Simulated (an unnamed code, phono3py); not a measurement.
# Phonon transport in CaF2 (Fluorite, Fm-3m), part 3 of 4

Wanted: κ(T), lifetimes and mean free paths for CaF2 (Fluorite).

What experiment has found for this phase:
- thermal conductivity 9.76 W/m/K near room temperature (given in “Predicting the lattice thermal conductivity of solids by solving the Boltzmann transport equation: AFLOW - AAPL an automated, accurate and efficient framework”, 2017, arXiv:1611.05481)

unnamed code; DFT LDA, scalar-relativistic, plane waves, PAW.

So far, κ at 300 K (relaxation time) (W/m/K): step 6 (third-order constants on small settings) 15.7. Also highest frequency (cm⁻¹): step 6 487. The relaxed cell has a = 5.326 Å (conventional setting).

**7. Third-order constants and the Boltzmann equation, third order supercell 3×3×3, atoms in the supercell 81**

The supercell must be wider than twice the pair cutoff, and the number of displaced cells grows with the pairs inside it, which is where the cost lies.

input.yaml

```yaml
crystal:
  lattice:
    - [0.0, 2.6629823478, 2.6629823478]
    - [2.6629823478, 0.0, 2.6629823478]
    - [2.6629823478, 2.6629823478, 0.0]
  atoms:
    - { symbol: Ca, position: [0.0, 0.0, 0.0] }
    - { symbol: F, position: [0.25, 0.25, 0.25] }
    - { symbol: F, position: [0.75, 0.75, 0.75] }
kpoints:
  mp_grid: { grid: [6, 6, 6] }
hamiltonian:
  xc: lda
scf:
  occupations: { method: fixed }
output:
  eigenvalues: true
phonons:
  method: fd
  dielectric: true
  qmesh: [6, 6, 6]
  temperatures: { t_max: 1000, t_step: 50 }
  qpath:
    path:
      - [[0.0, 0.0, 0.0], [0.5, 0.0, 0.5], [0.625, 0.25, 0.625]]
      - [[0.375, 0.375, 0.75], [0.0, 0.0, 0.0], [0.5, 0.5, 0.5], [0.5, 0.25, 0.75], [0.5, 0.0, 0.5]]
    npoints: 10
  third_order: { supercell: [3, 3, 3], pair_cutoff: 2.813 }
  lattice_thermal_conductivity:
    qmesh: [21, 21, 21]
    temperatures: [100.0, 150.0, 200.0, 300.0, 400.0, 500.0, 600.0, 800.0]
    isotope_mass_variance: [{ species: Ca, variance: 0.0002976 }, { species: F, variance: 0.0 }]
    solution: relaxation_time
```

Started as:

```bash
$ dft run input.yaml --threads 16 --pin off --max-ram 30720MiB --backend cpu --events-out ev --progress --plain --runs-dir out
```

Numbers of over 12 decimals in the logs are rounded to 6 here.

Output:

```text
[...]
Crystal: 18 atoms, lattice volume = 226.614 Å³
Basis set: ecut = 420 eV, 4431 PW (Γ), FFT grids on a1, −a1+a2+a3, −a1+a3
Bands: 90, of which v1, the nominal top of the filled ones, is band 72 counted from 1 (71 counted from 0)
Symmetry: 24 space group operations
k-points: 16 of 36
[...]
SCF iter   1: F=—  HF=-20199.935444 eV  |F-HF|=—  |Δ(HF+E_count)|=         —  Δρ=4.99e-8  dr2=2.13e-12  ethr=1.00e-12  ⟨swp⟩=3.0  Hψ=3602  notcnv=0
[...]
SCF iter   2: F=-20199.935444 eV  HF=-20199.935444 eV  |F-HF|=3.64e-12  |Δ(HF+E_count)|=  7.28e-12  Δρ=2.48e-8  dr2=5.31e-13  ethr=1.00e-12  ⟨swp⟩=2.1  Hψ=2658  notcnv=0
SCF 1 converged in 2 iterations: F = -20199.935444 eV  dr2 = 5.31e-13
[...]
Crystal: 3 atoms, lattice volume = 37.769 Å³
Basis set: ecut = 420 eV, 725 PW (Γ), exchange–correlation on 54×54×54 points (8 copies of the dense FFT grid, shifted against one another)
Bands: 16, of which v1, the nominal top of the filled ones, is band 12 counted from 1 (11 counted from 0)
Symmetry: 48 space group operations
k-points: 30 of 216 (irreducible under 8 space group operations, time reversal used)
[...]
SCF iter   3: F=-3366.655908 eV  HF=-3366.655908 eV  |F-HF|=3.73e-11  |Δ(HF+E_count)|=  5.32e-11  Δρ=4.18e-7  dr2=7.36e-11  ethr=1.00e-12  ⟨swp⟩=4.5  Hψ=1859  notcnv=0
SCF 2 converged in 3 iterations: F = -3366.655908 eV  dr2 = 7.36e-11
[...]
Symmetry: 2 space group operations
k-points: 16 of 36 (time reversal used)
[...]
SCF iter   9: F=-20199.935411 eV  HF=-20199.935411 eV  |F-HF|=0.00e0  |Δ(HF+E_count)|=  3.64e-12  Δρ=1.84e-8  dr2=5.65e-13  ethr=1.00e-12  ⟨swp⟩=4.8  Hψ=5060  notcnv=0
SCF 3 converged in 9 iterations: F = -20199.935411 eV  dr2 = 5.65e-13
Symmetry: 1 space group operations
k-points: 20 of 36 (time reversal used)
[...]
SCF iter   8: F=-20199.935419 eV  HF=-20199.935419 eV  |F-HF|=0.00e0  |Δ(HF+E_count)|=  3.64e-12  Δρ=5.56e-8  dr2=5.15e-12  ethr=1.00e-12  ⟨swp⟩=4.0  Hψ=7083  notcnv=0
SCF 4 converged in 8 iterations: F = -20199.935419 eV  dr2 = 5.15e-12
[...]
SCF iter   8: F=-20199.935424 eV  HF=-20199.935424 eV  |F-HF|=3.64e-12  |Δ(HF+E_count)|=  3.64e-12  Δρ=2.20e-8  dr2=1.07e-12  ethr=1.00e-12  ⟨swp⟩=5.0  Hψ=5411  notcnv=0
SCF 5 converged in 8 iterations: F = -20199.935424 eV  dr2 = 1.07e-12
[...]
SCF iter   4: F=-20199.935424 eV  HF=-20199.935424 eV  |F-HF|=0.00e0  |Δ(HF+E_count)|=  7.28e-12  Δρ=2.20e-8  dr2=6.14e-13  ethr=1.00e-12  ⟨swp⟩=3.9  Hψ=5046  notcnv=0
SCF 6 converged in 4 iterations: F = -20199.935424 eV  dr2 = 6.14e-13
[...]
SCF iter   8: F=-20199.935425 eV  HF=-20199.935425 eV  |F-HF|=0.00e0  |Δ(HF+E_count)|=    0.00e0  Δρ=2.12e-8  dr2=9.18e-13  ethr=1.00e-12  ⟨swp⟩=5.0  Hψ=6784  notcnv=0
SCF 7 converged in 8 iterations: F = -20199.935425 eV  dr2 = 9.18e-13
[...]
SCF iter   4: F=-20199.935425 eV  HF=-20199.935425 eV  |F-HF|=7.28e-12  |Δ(HF+E_count)|=  3.64e-12  Δρ=2.29e-8  dr2=7.09e-13  ethr=1.00e-12  ⟨swp⟩=3.5  Hψ=6292  notcnv=0
SCF 8 converged in 4 iterations: F = -20199.935425 eV  dr2 = 7.09e-13
Basis set: ecut = 420 eV, 4405 PW (Γ), FFT grids on a1, a2, −3a1−3a2+a3
SCF iter   1: F=—  HF=-20199.935439 eV  |F-HF|=—  |Δ(HF+E_count)|=         —  Δρ=2.95e-7  dr2=6.15e-11  ethr=1.00e-12  ⟨swp⟩=3.0  Hψ=3297  notcnv=0
[...]
SCF 9 converged in 2 iterations: F = -20199.935439 eV  dr2 = 1.38e-11
[...]
SCF 10 converged in 9 iterations: F = -20199.935411 eV  dr2 = 5.94e-13
[...]
SCF 11 converged in 8 iterations: F = -20199.935420 eV  dr2 = 8.54e-13
[...]
SCF 12 converged in 4 iterations: F = -20199.935420 eV  dr2 = 1.12e-12
Basis set: ecut = 420 eV, 4407 PW (Γ), FFT grids on a1, a1+a2, 2a1+a3
k-points: 15 of 36
[...]
SCF 13 converged in 2 iterations: F = -20199.935452 eV  dr2 = 5.11e-13
[...]
SCF 14 converged in 9 iterations: F = -20199.935425 eV  dr2 = 8.49e-13
k-points: 15 of 36 (time reversal used)
[...]
SCF 15 converged in 9 iterations: F = -20199.935425 eV  dr2 = 1.39e-12
[...]
SCF 16 converged in 7 iterations: F = -20199.935434 eV  dr2 = 3.88e-12
[...]
SCF 17 converged in 4 iterations: F = -20199.935434 eV  dr2 = 6.56e-13
[...]
SCF 18 converged in 7 iterations: F = -20199.935434 eV  dr2 = 3.08e-12
[...]
SCF 19 converged in 4 iterations: F = -20199.935434 eV  dr2 = 6.36e-13
Basis set: ecut = 420 eV, 4423 PW (Γ), FFT grids on a1, 2a1+a2−a3, −a1+a3
k-points: 13 of 36
[...]
SCF 20 converged in 2 iterations: F = -20199.935447 eV  dr2 = 4.87e-13
k-points: 13 of 36 (time reversal used)
[...]
SCF 21 converged in 9 iterations: F = -20199.935412 eV  dr2 = 4.97e-13
[...]
SCF 22 converged in 8 iterations: F = -20199.935423 eV  dr2 = 5.92e-12
[...]
SCF 23 converged in 8 iterations: F = -20199.935427 eV  dr2 = 1.09e-12
[...]
SCF 24 converged in 4 iterations: F = -20199.935427 eV  dr2 = 3.99e-13
[...]
SCF 25 converged in 8 iterations: F = -20199.935429 eV  dr2 = 8.89e-13
[...]
SCF 26 converged in 4 iterations: F = -20199.935429 eV  dr2 = 4.66e-13
Basis set: ecut = 420 eV, 4435 PW (Γ), FFT grids on a1, a2, −a1+a2+a3
[...]
SCF 27 converged in 2 iterations: F = -20199.935443 eV  dr2 = 5.34e-13
[...]
SCF 28 converged in 8 iterations: F = -20199.935409 eV  dr2 = 5.94e-12
[...]
SCF 29 converged in 8 iterations: F = -20199.935419 eV  dr2 = 5.08e-12
[...]
SCF 30 converged in 8 iterations: F = -20199.935423 eV  dr2 = 1.33e-12
[...]
k-points: 12 of 36
[...]
Basis set: ecut = 420 eV, 4405 PW (Γ), FFT grids on a1, a2, −3a1+3a2+a3
Symmetry: 96 space group operations
k-points: 10 of 36
[...]
Basis set: ecut = 420 eV, 4441 PW (Γ), FFT grids on a1, a2, −2a1−2a2+a3
Symmetry: 72 space group operations
k-points: 7 of 36
[...]
Crystal: 81 atoms, lattice volume = 1019.762 Å³
Basis set: ecut = 420 eV, 19891 PW (Γ)
Bands: 405, of which v1, the nominal top of the filled ones, is band 324 counted from 1 (323 counted from 0)
k-points: 3 of 8
[...]
Symmetry: 12 space group operations
k-points: 4 of 8
[...]
Symmetry: 6 space group operations
[...]
k-points: 6 of 8
[...]
k-points: 8
[...]
SCF 99 converged in 8 iterations: F = -90899.701990 eV  dr2 = 7.74e-10
[...]
SCF 100 converged in 8 iterations: F = -90899.703053 eV  dr2 = 7.16e-10
[...]
SCF iter   8: F=-90899.702215 eV  HF=-90899.702215 eV  |F-HF|=1.31e-10  |Δ(HF+E_count)|=   7.12e-9  Δρ=3.18e-7  dr2=7.53e-10  ethr=1.00e-12  ⟨swp⟩=2.0  Hψ=8149  notcnv=0
SCF 101 converged in 8 iterations: F = -90899.702215 eV  dr2 = 7.53e-10
[...]
SCF iter   9: F=-90899.702833 eV  HF=-90899.702833 eV  |F-HF|=8.73e-11  |Δ(HF+E_count)|=  2.04e-10  Δρ=1.28e-7  dr2=1.10e-10  ethr=1.00e-12  ⟨swp⟩=3.0  Hψ=6322  notcnv=0
SCF 102 converged in 9 iterations: F = -90899.702833 eV  dr2 = 1.10e-10
[...]
SCF iter   8: F=-90899.704135 eV  HF=-90899.704135 eV  |F-HF|=1.02e-10  |Δ(HF+E_count)|=   2.23e-9  Δρ=1.64e-7  dr2=2.48e-10  ethr=1.00e-12  ⟨swp⟩=2.0  Hψ=10889  notcnv=0
SCF 103 converged in 8 iterations: F = -90899.704135 eV  dr2 = 2.48e-10
[...]
SCF iter   8: F=-90899.703812 eV  HF=-90899.703812 eV  |F-HF|=2.91e-11  |Δ(HF+E_count)|=   2.37e-9  Δρ=1.55e-7  dr2=2.37e-10  ethr=1.00e-12  ⟨swp⟩=2.0  Hψ=10889  notcnv=0
SCF 104 converged in 8 iterations: F = -90899.703812 eV  dr2 = 2.37e-10
[...]
SCF iter   8: F=-90899.703198 eV  HF=-90899.703198 eV  |F-HF|=1.16e-10  |Δ(HF+E_count)|=   2.69e-9  Δρ=1.60e-7  dr2=2.57e-10  ethr=1.00e-12  ⟨swp⟩=2.0  Hψ=8167  notcnv=0
SCF 105 converged in 8 iterations: F = -90899.703198 eV  dr2 = 2.57e-10
[...]
SCF iter   8: F=-90899.704820 eV  HF=-90899.704820 eV  |F-HF|=8.73e-11  |Δ(HF+E_count)|=   1.95e-9  Δρ=1.59e-7  dr2=2.29e-10  ethr=1.00e-12  ⟨swp⟩=2.0  Hψ=8167  notcnv=0
SCF 106 converged in 8 iterations: F = -90899.704820 eV  dr2 = 2.29e-10
[...]
SCF iter   8: F=-90899.703122 eV  HF=-90899.703122 eV  |F-HF|=7.28e-11  |Δ(HF+E_count)|=   1.72e-9  Δρ=1.68e-7  dr2=2.56e-10  ethr=1.00e-12  ⟨swp⟩=2.0  Hψ=8002  notcnv=0
SCF 107 converged in 8 iterations: F = -90899.703122 eV  dr2 = 2.56e-10
[...]
SCF iter   8: F=-90899.704779 eV  HF=-90899.704779 eV  |F-HF|=7.28e-11  |Δ(HF+E_count)|=   2.04e-9  Δρ=1.60e-7  dr2=2.33e-10  ethr=1.00e-12  ⟨swp⟩=2.0  Hψ=8166  notcnv=0
SCF 108 converged in 8 iterations: F = -90899.704779 eV  dr2 = 2.33e-10
[...]
SCF iter   8: F=-90899.704225 eV  HF=-90899.704225 eV  |F-HF|=1.16e-10  |Δ(HF+E_count)|=   2.11e-9  Δρ=1.47e-7  dr2=1.98e-10  ethr=1.00e-12  ⟨swp⟩=2.0  Hψ=10875  notcnv=0
SCF 109 converged in 8 iterations: F = -90899.704225 eV  dr2 = 1.98e-10
[...]
SCF iter   8: F=-90899.703749 eV  HF=-90899.703749 eV  |F-HF|=5.82e-11  |Δ(HF+E_count)|=   1.80e-9  Δρ=1.80e-7  dr2=2.88e-10  ethr=1.00e-12  ⟨swp⟩=2.0  Hψ=10887  notcnv=0
SCF 110 converged in 8 iterations: F = -90899.703749 eV  dr2 = 2.88e-10
SCF converged after 2 iterations
Free energy (F): -20199.935444 eV
[...]
Internal energy: -20199.935444 eV  (E = F + TS)
E sigma→0 (E₀):  -20199.935444 eV
Fermi energy:    3.654291 eV
[...]
--- Band table (eV; the first three rows and the last of 16) ---
  k-point 0: bands = [... 68 lower, 3.3833, 3.3833, 3.3833, 3.6543, 11.0357, 11.7318, 12.5506, 12.5506, ... 14 higher]
  k-point 1: bands = [... 68 lower, 3.3991, 3.3991, 3.4186, 3.4758, 11.9524, 12.0794, 12.1637, 12.4272, ... 14 higher]
  k-point 2: bands = [... 68 lower, 3.2431, 3.2431, 3.4230, 3.4230, 11.7366, 11.7366, 11.9670, 11.9670, ... 14 higher]
  k-point 15: bands = [... 68 lower, 3.3839, 3.3839, 3.5835, 3.5835, 11.9876, 11.9876, 12.2601, 12.2601, ... 14 higher]
--- Phonons: 48 displaced members + 10 references (amplitude of the first 0.0025 Å, Σ member SCF iterations 327) ---
  ASR residual: 6.717e-4 → 0.000e0 eV/Å²; symmetrization residual: 8.298e-5 eV/Å²
  largest component of a force at the reference: 8.1e-7 eV/Å
  ASR residual per site (eV/Å²): 6.45e-5 6.72e-4 6.72e-4
  Γ frequencies (cm⁻¹): 0.00 0.00 0.00 277.55 277.55 277.55 338.96 338.96 338.96
[...]
ε∞ (high-frequency dielectric tensor):
        2.369498    -0.000000    -0.000000
        0.000000     2.369498    -0.000000
        0.000000    -0.000000     2.369498
[...]
Born effective charges Z* (e; rows j = field, columns β = displacement):
    site 0:
         2.38065    0.00000   -0.00000
        -0.00000    2.38065   -0.00000
         0.00000    0.00000    2.38065
    site 1:
        -1.19032   -0.00000    0.00000
         0.00000   -1.19032    0.00000
         0.00000   -0.00000   -1.19032
    site 2:
        -1.19032   -0.00000    0.00000
         0.00000   -1.19032    0.00000
         0.00000   -0.00000   -1.19032
  Z* charge neutrality: 7.105e-6 e pre-enforcement
[...]
optical modes at Γ without the LO–TO term, one row a degenerate level:
      ω (cm⁻¹)  modes    IR ((D/Å)²/amu)
        277.55      3            20.1109
        338.96      3             0.0000
  optical modes at Γ + LO–TO along q̂ = [1.0000, 0.0000, 0.0000]:
      ω (cm⁻¹)  modes    IR ((D/Å)²/amu)
        277.55      2            13.4073
        338.96      3             0.0000
        486.62      1             6.7036
  optical modes at Γ + LO–TO along q̂ = [0.0000, 1.0000, 0.0000]:
      ω (cm⁻¹)  modes    IR ((D/Å)²/amu)
        277.55      2            13.4073
        338.96      3             0.0000
        486.62      1             6.7036
  optical modes at Γ + LO–TO along q̂ = [0.0000, 0.0000, 1.0000]:
      ω (cm⁻¹)  modes    IR ((D/Å)²/amu)
        277.55      2            13.4073
        338.96      3             0.0000
        486.62      1             6.7036
--- Phonons (by wavevector): 16 wavevectors in 10 supercells ---
  supercell 1 (6 cells, vectors [1, 0, 0], [0, 3, -3], [0, 0, 2] in multiples of the cell's): 6 displaced members by 0.0025 Å; free energy -20199.935444 eV; taken off its force constants: by the sum rule 8.8e-4, by the symmetrisation 6.1e-5 eV/Å²
[...]
q = [0.0000, 0.0000, 0.0000] (star 1, supercell 1; hermiticity 4.25e-17, symmetrization 2.95e-6): -0.00 0.00 0.00 277.55 277.55 277.55 338.96 338.96 338.96
[...]
joined force constants: q→R imaginary residual 9.72e-19
[...]
159 force-constant blocks with the first atom in the home cell, fitted with 21 parameters over 6 symmetry orbits; no atom triplet left out
[...]
T (K)   relaxation time
      100.00           55.7483
      150.00           31.2414
      200.00           22.5701
      300.00           14.9534
      400.00           11.3270
      500.00            9.1769
      600.00            7.7499
      800.00            5.9727
```

It took 21 min on 16 threads of Arm Neoverse N1, shared host; peak memory 12 GiB; 5.3 h of CPU time.

Numbers from this step:

```yaml
zero_point_energy: 0.1500 eV/cell
kappa_at_300_k_relaxation_time: 14.95 W/m/K
mean_free_path_at_half_of_kappa: 10.2 nm
share_of_kappa_above_the_three_lowest_branches: 0.28
largest_relative_sum_rule_correction: 0.06625
```

LO-TO term included. The phonon branches at the labelled points (cm⁻¹):

| point | branch 1 | branch 2 | branch 3 | branch 4 | branch 5 | branch 6 | branch 7 | branch 8 | branch 9 |
| --- | --- | --- | --- | --- | --- | --- | --- | --- | --- |
| Γ | 0 | 0 | 0 | 278 | 278 | 339 | 339 | 339 | 487 |
| halfway | 105 | 105 | 214 | 259 | 259 | 272 | 344 | 344 | 460 |
| X | 158 | 197 | 197 | 201 | 201 | 334 | 350 | 350 | 405 |
| halfway | 162 | 195 | 208 | 208 | 213 | 325 | 347 | 349 | 402 |
| U | 169 | 186 | 226 | 228 | 248 | 302 | 338 | 345 | 394 |
| jump to K | 169 | 186 | 226 | 228 | 248 | 302 | 338 | 345 | 394 |
| halfway | 116 | 125 | 206 | 263 | 296 | 305 | 306 | 343 | 438 |
| Γ | 0 | 0 | 0 | 278 | 278 | 339 | 339 | 339 | 487 |
| halfway | 100 | 100 | 175 | 281 | 281 | 325 | 326 | 326 | 449 |
| L | 146 | 146 | 275 | 294 | 294 | 301 | 301 | 350 | 354 |
| halfway | 167 | 192 | 218 | 248 | 294 | 297 | 309 | 351 | 382 |
| W | 175 | 187 | 206 | 264 | 264 | 295 | 295 | 365 | 390 |
| halfway | 165 | 196 | 202 | 219 | 231 | 316 | 335 | 356 | 399 |
| X | 158 | 197 | 197 | 201 | 201 | 334 | 350 | 350 | 405 |

The phonon branches as a text plot (rows in cm⁻¹):

```
    476 |******                   *********
    456 |      **                *         **
    436 |        *              *            *
    416 |         ***          *              *
    395 |            **********                *       **********
    375 |                                       *   ***   *
    355 |       *********** ****                 ********* ******
    335 |*******    ********    *************   *            ****
    314 |   *     **    **  ******           **** *****     ***
    294 |    **           **   *****          ***************
    274 |******* *         ****  *************  *****    * *
    253 |      **         * *****              *   **********
    233 |        ***    ****   *              *      *      **
    213 |      * *  *  ***      *            *        ** *******
    193 |         ** ******                           ***********
    172 |    **   ***   *****    *          *       ***********
    152 |        *   ***     ***                ******         **
    132 |   *   *              ** **       *  **
    112 |      *                **        *  *
     91 |  * **                  ****      **
     71 |   *                     **     **
     51 | **                        **   *
     30 | *                          *  *
     10 |*                            **
         Γ           X  U|K            Γ         L        W     X
```

The lattice thermal conductivity, RTA xx by temperature:

| temperature (K) | lattice thermal conductivity, RTA xx (W/m/K) |
| --- | --- |
| 100 | 55.8 |
| 150 | 31.2 |
| 200 | 22.6 |
| 300 | 14.9 |
| 400 | 11.3 |
| 500 | 9.18 |
| 600 | 7.75 |
| 800 | 5.97 |

Phonopy on the run's constants, 19x19x19 mesh, Gaussian sigma 3.7 cm⁻¹. The modes by wavenumber; read off at these points; values in 1/cm⁻¹/cell:

| wavenumber (cm⁻¹) | Ca | F |
| --- | --- | --- |
| -10.0 | 0 | 0 |
| 0.0 | 2.0e-5 | 2.0e-5 |
| 10.0 | 1.2e-6 | 1.2e-6 |
| 20.0 | 1.7e-4 | 1.6e-4 |
| 30.0 | 1.5e-4 | 1.4e-4 |
| 40.0 | 6.2e-4 | 5.8e-4 |
| 50.0 | 6.0e-4 | 5.6e-4 |
| 60.0 | 0.00124 | 0.00112 |
| 70.0 | 0.00126 | 0.00115 |
| 80.0 | 0.00227 | 0.00203 |
| 90.0 | 0.00221 | 0.00192 |
| 100.0 | 0.00355 | 0.00313 |
| 110.0 | 0.00427 | 0.00341 |
| 120.0 | 0.00537 | 0.00434 |
| 130.0 | 0.00730 | 0.00559 |
| 140.0 | 0.00965 | 0.00633 |
| 150.0 | 0.0142 | 0.00875 |
| 160.0 | 0.0149 | 0.0118 |
| 163.3 | 0.0151 | 0.0140 |
| 170.0 | 0.0147 | 0.0195 |
| 180.0 | 0.0133 | 0.0192 |
| 190.0 | 0.0118 | 0.0170 |
| 200.0 | 0.00743 | 0.0113 |
| 210.0 | 0.00412 | 0.0115 |
| 220.0 | 0.00495 | 0.0121 |
| 230.0 | 0.00832 | 0.0157 |
| 240.0 | 0.0142 | 0.0208 |
| 250.0 | 0.0176 | 0.0219 |
| 251.6 | 0.0177 | 0.0227 |
| 260.0 | 0.0165 | 0.0241 |
| 270.0 | 0.0170 | 0.0280 |
| 280.0 | 0.0158 | 0.0269 |
| 290.0 | 0.0198 | 0.0271 |
| 294.1 | 0.0201 | 0.0264 |
| 300.0 | 0.0172 | 0.0261 |
| 310.0 | 0.0101 | 0.0258 |
| 320.0 | 0.00511 | 0.0248 |
| 330.0 | 0.00269 | 0.0289 |
| 340.0 | 0.00261 | 0.0514 |
| 343.1 | 0.00331 | 0.0568 |
| 350.0 | 0.00315 | 0.0466 |
| 360.0 | 8.4e-4 | 0.0136 |
| 370.0 | 4.4e-4 | 0.00260 |
| 380.0 | 9.8e-4 | 0.00612 |
| 390.0 | 0.00226 | 0.0209 |
| 392.2 | 0.00245 | 0.0220 |
| 400.0 | 0.00263 | 0.0153 |
| 410.0 | 0.00282 | 0.00929 |
| 415.1 | 0.00289 | 0.00737 |
| 420.0 | 0.00273 | 0.00609 |
| 430.0 | 0.00269 | 0.00478 |
| 440.0 | 0.00256 | 0.00386 |
| 450.0 | 0.00227 | 0.00303 |
| 460.0 | 0.00193 | 0.00237 |
| 470.0 | 0.00151 | 0.00175 |
| 480.0 | 8.8e-4 | 9.6e-4 |
| 490.0 | 8.5e-5 | 8.7e-5 |
| 500.0 | 0 | 0 |

Distinct triplets, nearest first. Third order norms, by row:

| sites | side 1 (Å) | side 2 (Å) | side 3 (Å) | norm of the 27 components (eV/Å³) |
| --- | --- | --- | --- | --- |
| Ca-Ca-Ca | 0 | 0 | 0 | 0 |
| F-F-F | 0 | 0 | 0 | 33.31 |
| Ca-F-F | 0 | 2.31 | 2.31 | 16.14 |
| Ca-F-Ca | 0 | 2.31 | 2.31 | 16.85 |
| Ca-F-F | 2.31 | 2.31 | 2.66 | 0.365 |
| F-F-F | 0 | 2.66 | 2.66 | 4.157 |

Born charge (rows field, columns displacement) (e), principal values of the symmetric part by kind of site:

| atom | atoms with these values | low | middle | high | mean |
| --- | --- | --- | --- | --- | --- |
| Ca1 | 1 | 2.38 | 2.38 | 2.38 | 2.38 |
| F2 | 2 | -1.19 | -1.19 | -1.19 | -1.19 |

In full for F2:

```
-1.19  0.00  0.00
 0.00 -1.19  0.00
 0.00  0.00 -1.19
```

RTA, 300 K. Kappa by branch, by row:

| branch (by rank) | mean frequency (THz) | mean rms speed (km/s) | median lifetime (ps) | share of kappa |
| --- | --- | --- | --- | --- |
| 1 | 4.38 | 2.26 | 1.93 | 0.15 |
| 2 | 4.72 | 2.68 | 2.3 | 0.258 |
| 3 | 6.38 | 3.43 | 2.18 | 0.311 |
| 4 | 7.65 | 1.73 | 2.15 | 0.055 |
| 5 | 8.06 | 2.32 | 2.06 | 0.094 |
| 6 | 8.92 | 2.17 | 1.63 | 0.074 |
| 7 | 9.7 | 1.9 | 1.13 | 0.036 |
| 8 | 10.39 | 0.93 | 1.03 | 0.008 |
| 9 | 12.35 | 2.1 | 0.398 | 0.013 |

The spectral kappa at 300 K, relaxation time (W/m/K/THz) by frequency; read off at these points:

| frequency (THz) | spectral kappa at 300 K, relaxation time (W/m/K/THz) |
| --- | --- |
| 0.25 | 0 |
| 0.75 | 1.01 |
| 1.25 | 1.94 |
| 1.75 | 1.49 |
| 2.25 | 1.82 |
| 2.75 | 1.90 |
| 3.25 | 1.64 |
| 3.75 | 1.59 |
| 4.25 | 1.64 |
| 5.25 | 1.50 |
| 5.75 | 1.43 |
| 6.25 | 1.44 |
| 6.75 | 1.62 |
| 7.25 | 1.54 |
| 7.75 | 1.41 |
| 8.25 | 1.96 |
| 8.75 | 1.50 |
| 9.25 | 1.05 |
| 9.75 | 0.513 |
| 10.75 | 0.0701 |
| 11.25 | 0.0584 |
| 11.75 | 0.113 |
| 12.75 | 0.0436 |
| 13.25 | 0.0241 |
| 14.25 | 0.00260 |
| 14.75 | 1.1e-5 |

Relaxation-time solution. Table of share of κ carried by shorter paths by mean free path:

| mean free path (nm) | 100 K | 300 K | 800 K |
| --- | --- | --- | --- |
| 0.316 | 0 | 0 | 0.008 |
| 0.464 | 0 | 0.001 | 0.017 |
| 0.681 | 0 | 0.004 | 0.029 |
| 1 | 0 | 0.009 | 0.066 |
| 1.47 | 0 | 0.017 | 0.183 |
| 2.15 | 0.001 | 0.032 | 0.345 |
| 3.16 | 0.001 | 0.078 | 0.485 |
| 4.64 | 0.003 | 0.21 | 0.611 |
| 6.81 | 0.007 | 0.37 | 0.713 |
| 10 | 0.016 | 0.494 | 0.779 |
| 14.7 | 0.035 | 0.612 | 0.812 |
| 21.5 | 0.086 | 0.701 | 0.857 |
| 31.6 | 0.178 | 0.759 | 0.893 |
| 46.4 | 0.269 | 0.801 | 0.929 |
| 68.1 | 0.349 | 0.85 | 0.942 |
| 100 | 0.44 | 0.881 | 0.962 |
| 147 | 0.53 | 0.926 | 0.983 |
| 215 | 0.593 | 0.942 | 1 |
| 316 | 0.642 | 0.958 | 1 |
| 464 | 0.722 | 0.982 | 1 |
| 681 | 0.781 | 1 | 1 |
| 1000 | 0.838 | 1 | 1 |
| 1470 | 0.876 | 1 | 1 |
| 2150 | 0.914 | 1 | 1 |
| 3160 | 1 | 1 | 1 |

(Continued in part 4 of 4.)

[Logs are printed without paths, hosts, clocks, repeated set-up lines and the standing remarks that a program may print on its own settings, such as how far it seeks lower states.]

[Hosts, paths, dates, database ids (printed as entryN), source tags and the programs' standing remarks are cut or masked in the printed files.]

[A step with changed settings may run another functional than the one named; its input shows which.]
